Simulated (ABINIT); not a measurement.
## Quasiparticle gap of AlAs (F-43m) in ABINIT

Aim: the G0W0 gap of AlAs (F-43m) on PBE, step by step.

Method: PBE and many-body steps on it, plane waves, in ABINIT 10.8.3.

**The experiments to reproduce.**

- Gap 3.018 eV: lowest direct gap at Gamma; earlier measurement quoted from literature, technique not stated; 300 K; bulk crystal (pure AlAs, literature value used as model input) (quoted in “Simultaneous Measurement of Mid-Infrared Refractive Indices in Thin-Film Heterostructures: Methodology and Results for GaAs/AlGaAs”, 2023, arxiv:2301.08293).

### 1. The structure

Symmetry: F-43m, No. 216, cubic system. The conventional cell has a = 5.661 Å, b = 5.661 Å, c = 5.661 Å, α = 90.00°, β = 90.00°, γ = 90.00°. Nearest to Al lie 4 As at 2.45 Å. Nearest to As lie 4 Al at 2.45 Å. Farther neighbours are not listed.

The cell and positions come from the Crystallography Open Database and are kept as given unless a step says otherwise.

### 2. Ground state

This step: ABINIT 10.8.3; DFT, PBE, plane waves, norm-conserving pseudopotentials.

The ground-state density comes first.

run.abi

```
acell 3*1.0 Angstrom
rprim 
  0.000000000000 2.830400000000 2.830400000000
  2.830400000000 0.000000000000 2.830400000000
  2.830400000000 2.830400000000 -0.000000000000
ntypat 2
znucl 13 33
natom 2
typat 1 2
xred 
  0.000000000000 0.000000000000 0.000000000000
  0.250000000000 0.250000000000 0.250000000000
pp_dirpath "pseudos"
pseudos "Al.upf, As.upf"
ecut 44
ngkpt 6 6 6
nshiftk 1
shiftk 0 0 0
kptopt 1
chksymbreak 0
nband 18
occopt 1
tolvrs 1e-10
nstep 60
prtwf 0
optforces 0
optstress 0
indata_prefix "in"
outdata_prefix "out"
tmpdata_prefix "tmp"
```

On the command line:

```console
$ OMP_NUM_THREADS=1 mpirun -n 8 abinit run.abi > log
```

Numbers of over 12 decimals in the logs are rounded to 6 here.

Log:

```text
.Version 10.8.3 of ABINIT. v10.8.2 released Aug 2026.

 Symmetries : space group F-4 3 m (#216); Bravais cF (face-center cubic)
================================================================================
 Values of the parameters that define the memory need of the present run
     intxc =       0    ionmov =       0      iscf =       7    lmnmax =       6
     lnmax =       6     mgfft =      48  mpssoang =       3    mqgrid =    3001
     natom =       2  nloc_mem =       1    nspden =       1   nspinor =       1
    nsppol =       1      nsym =      24    n1xccc =    2501    ntypat =       2
    occopt =       1   xclevel =       2
-    mband =          18        mffmem =           1         mkmem =           2
       mpw =        4285          nfft =      110592          nkpt =          16
================================================================================
  Rough estimation (10% accuracy) of disk space for files :
================================================================================

--------------------------------------------------------------------------------
------------- Echo of variables that govern the present computation ------------
--------------------------------------------------------------------------------
 -outvars: echo values of preprocessed input variables --------
            acell      1.8897261259E+00  1.8897261259E+00  1.8897261259E+00 Bohr

      chksymbreak           0
             ecut      4.40000000E+01 Hartree
-          fftalg         312

              ixc     -101130
              kpt      0.00000000E+00  0.00000000E+00  0.00000000E+00
                       1.66666667E-01  0.00000000E+00  0.00000000E+00
                       3.33333333E-01  0.00000000E+00  0.00000000E+00
                       5.00000000E-01  0.00000000E+00  0.00000000E+00
                       1.66666667E-01  1.66666667E-01  0.00000000E+00
                       3.33333333E-01  1.66666667E-01  0.00000000E+00
                       5.00000000E-01  1.66666667E-01  0.00000000E+00
                      -3.33333333E-01  1.66666667E-01  0.00000000E+00
                      -1.66666667E-01  1.66666667E-01  0.00000000E+00
   [... 5 further rows ...]
                      -3.33333333E-01  3.33333333E-01  1.66666667E-01
                      -3.33333333E-01  5.00000000E-01  1.66666667E-01
         kptrlatt        6    0    0      0    6    0      0    0    6
          kptrlen      4.53850618E+01
P           mkmem           2
            natom           2
            nband          18
            ngfft          48      48      48
             nkpt          16
            nstep          60
             nsym          24
           ntypat           2
              occ      2.000000  2.000000  2.000000  2.000000  2.000000  2.000000
                       2.000000  2.000000  2.000000  2.000000  2.000000  2.000000
                       2.000000  0.000000  0.000000  0.000000  0.000000  0.000000
        optforces           0
        optstress           0
            prtwf           0
            rprim      0.0000000000E+00  2.8304000000E+00  2.8304000000E+00
[...]
spgroup         216

           tolvrs      1.00000000E-10

             xred      0.0000000000E+00  0.0000000000E+00  0.0000000000E+00
[...]
znucl       13.00000   33.00000

================================================================================

 chkinp: Checking input parameters for consistency.

================================================================================
== DATASET  1 ==================================================================
-   mpi_nproc: 8, omp_nthreads: 1 (-1 if OMP is not activated)

--- !DatasetInfo
iteration_state: {dtset: 1, }
dimensions: {natom: 2, nkpt: 16, mband: 18, nsppol: 1, nspinor: 1, nspden: 1, mpw: 4285, }
cutoff_energies: {ecut:  44.0, pawecutdg:  -1.0, }
electrons: {nelect:   2.60000000E+01, charge:   0.00000000E+00, occopt:   1.00000000E+00, tsmear:   1.00000000E-02, }

 Real(R)+Recip(G) space primitive vectors, cartesian coordinates (Bohr,Bohr^-1):
 R(1)=  0.0000000  5.3486808  5.3486808  G(1)= -0.0934810  0.0934810  0.0934810
 R(2)=  5.3486808  0.0000000  5.3486808  G(2)=  0.0934810 -0.0934810  0.0934810
 R(3)=  5.3486808  5.3486808  0.0000000  G(3)=  0.0934810  0.0934810 -0.0934810
 Unit cell volume ucvol=  3.0603426E+02 bohr^3
 Angles (23,13,12)=  6.00000000E+01  6.00000000E+01  6.00000000E+01 degrees

 getcut: wavevector=  0.0000  0.0000  0.0000  ngfft=  48  48  48
         ecut(hartree)=     44.000   => boxcut(ratio)=   2.12514

--- Pseudopotential description ------------------------------------------------
- Al Generated using ONCVPSP code by D. R. Hamann
- 13.00000   3.00000  171031                  znucl, zion, pspdat
12 -101130 2 -1 1876                          pspcod,pspxc,lmax,lloc,mmax
     nproj     2     2     2
  pspatm : epsatm=    4.08140545
         --- l  ekb(1:nproj) -->
[...]
pspatm: atomic psp has been read  and splines computed

- As Generated using ONCVPSP code by D. R. Hamann
- 33.00000  23.00000  171031                  znucl, zion, pspdat
12 -101130 2 -1 1358                          pspcod,pspxc,lmax,lloc,mmax
     nproj     2     2     2
  pspatm : epsatm=   24.77333152
         --- l  ekb(1:nproj) -->
[...]
2  -10.105298   -4.355719
 pspatm: atomic psp has been read  and splines computed

   7.50223161E+02                                ecore*ucvol(ha*bohr**3)
--------------------------------------------------------------------------------

_setup2: Arith. and geom. avg. npw (full set) are    4268.069    4268.053

================================================================================

--- !BeginCycle
iteration_state: {dtset: 1, }
solver: {iscf: 7, nstep: 60, nline: 4, wfoptalg: 0, }
tolerances: {tolvrs: 1.00E-10, }

     iter   Etot(hartree)      deltaE(h)  residm     vres2
 ETOT  1  -305.83792721501    -3.058E+02 1.781E+00 1.091E+02
 ETOT  2  -307.54063345105    -1.703E+00 3.846E-02 4.777E+02
 ETOT  3  -307.58820697010    -4.757E-02 4.514E-03 1.198E+02
 ETOT  4  -307.60267746500    -1.447E-02 1.983E-03 7.179E-01
 ETOT  5  -307.60278660411    -1.091E-04 4.623E-04 1.376E-01
 ETOT  6  -307.60279977129    -1.317E-05 2.051E-04 3.428E-03
 ETOT  7  -307.60280014117    -3.699E-07 3.074E-04 2.423E-05
 ETOT  8  -307.60280014182    -6.483E-10 1.383E-04 1.331E-06
 ETOT  9  -307.60280014193    -1.095E-10 4.750E-04 1.362E-08
 ETOT 10  -307.60280014195    -1.751E-11 2.105E-04 4.006E-10
 ETOT 11  -307.60280014190     5.281E-11 5.717E-04 1.416E-11

 At SCF step   11       vres2   =  1.42E-11 < tolvrs=  1.00E-10 =>converged.

--- !ResultsGS
iteration_state: {dtset: 1, }
comment   : Summary of ground state results
lattice_vectors:
- [  0.0000000,   5.3486808,   5.3486808, ]
- [  5.3486808,   0.0000000,   5.3486808, ]
- [  5.3486808,   5.3486808,  -0.0000000, ]
lattice_lengths: [   7.56418,    7.56418,    7.56418, ]
lattice_angles: [ 60.000,  60.000,  60.000, ] # degrees, (23, 13, 12)
lattice_volume:   3.0603426E+02
convergence: {deltae:  5.281E-11, res2:  1.416E-11, residm:  5.717E-04, diffor:  0.000E+00, }
etotal    :  -3.07602800E+02
entropy   :   0.00000000E+00
fermie    :   1.62937956E-01
cartesian_stress_tensor: null
pressure_GPa: null
xred      :
- [  0.0000E+00,   0.0000E+00,   0.0000E+00, Al]
- [  2.5000E-01,   2.5000E-01,   2.5000E-01, As]
cartesian_forces: null
force_length_stats: {min: null, max: null, mean: null, }

 Integrated electronic density in atomic spheres:
 ------------------------------------------------
 Atom  Sphere_radius  Integrated_density
    1        2.00000          0.89324871
    2        2.00000         20.42847242
================================================================================

 ----iterations are completed or convergence reached----

 Mean square residual over all n,k,spin=   19.976E-07; max=  57.169E-05
 reduced coordinates (array xred) for    2 atoms
       0.000000000000      0.000000000000      0.000000000000
       0.250000000000      0.250000000000      0.250000000000
 rms dE/dt=  0.0000E+00; max dE/dt=  0.0000E+00; dE/dt below (all hartree)
    1       0.000000000000      0.000000000000      0.000000000000
    2       0.000000000000      0.000000000000      0.000000000000

 cartesian coordinates (angstrom) at end:
    1      0.000000     0.000000     0.000000
    2      1.415200     1.415200     1.415200
 length scales=  1.889726125908  1.889726125908  1.889726125908 bohr
              =  1.000000000000  1.000000000000  1.000000000000 angstroms
 prteigrs : about to open file out_EIG
 Fermi (or HOMO) energy (hartree) =   0.16294   Average Vxc (hartree)=  -0.34175
 Eigenvalues (hartree) for nkpt=  16  k points:
 kpt#   1, nband= 18, wtk=  0.00463, kpt=  0.0000  0.0000  0.0000 (reduced coord)
  -6.60227   -4.52014   -4.52014   -4.52014   -1.10161   -1.10161   -1.10161   -1.10116
  -1.10116   -0.27342    0.16294    0.16294    0.16294    0.23806    0.32071    0.32071
   0.32071    0.49221
 prteigrs : prtvol=0 or 1, do not print more k-points.

--- !EnergyTerms
iteration_state     : {dtset: 1, }
comment             : Components of total free energy in Hartree
kinetic             :  1.37119837832261E+02
hartree             :  1.42563149355411E+02
xc                  : -2.87496217684736E+01
Ewald energy        : -1.20465356001332E+02
psp_core            :  2.45143523140035E+00
local_psp           : -3.63462351889630E+02
non_local_psp       : -7.70598929015318E+01
total_energy        : -3.07602800141896E+02
total_energy_eV     : -8.37029860500644E+03
band_energy         : -5.14080203324395E+01

== END DATASET(S) ==============================================================
================================================================================

 -outvars: echo values of variables after computation  --------
           etotal     -3.0760280014E+02
            nband          18
             nkpt          16
          spgroup         216
 [... the other variables as echoed above ...]

 Calculation completed.
```

It took 8.7 s on 8 MPI ranks of Arm Neoverse V1, shared host; peak memory 0.65 GiB; 69 s of CPU time.

This step gave:

* total energy: -8370.2986 eV
* gap: 1.436 eV
* k of the valence top: 0, 0, 0
* k of the conduction bottom: 0.5, 0.5, 0
* least direct gap: 2.044 eV

The gap is indirect, with the least direct gap 0.61 eV higher.

(Part 1 of 3 ends here.)

[Paths, hosts, dates, memory and timing lines, banners, echoed tables and standing remarks are left out of the program output.]

[Logs are printed without paths, hosts, clocks, repeated set-up lines and the standing remarks that a program may print on its own settings, such as how far it seeks lower states.]

[Runs of the session that timed out or met a known fault of the program may be left out.]

[Hosts, paths, dates, database ids (printed as entryN), source tags and the programs' standing remarks are cut or masked in the printed files.]

[G0W0 gaps are taken among the corrected bands and points alone; a level outside them can change the order at an edge.]

[Where the unnamed code stands beside ABINIT at settings called matched, ABINIT's density can come from a denser mesh and the files from another edition; pairs whose starting gaps differed by over 0.03 eV were left out, so agreement reads better than it is.]
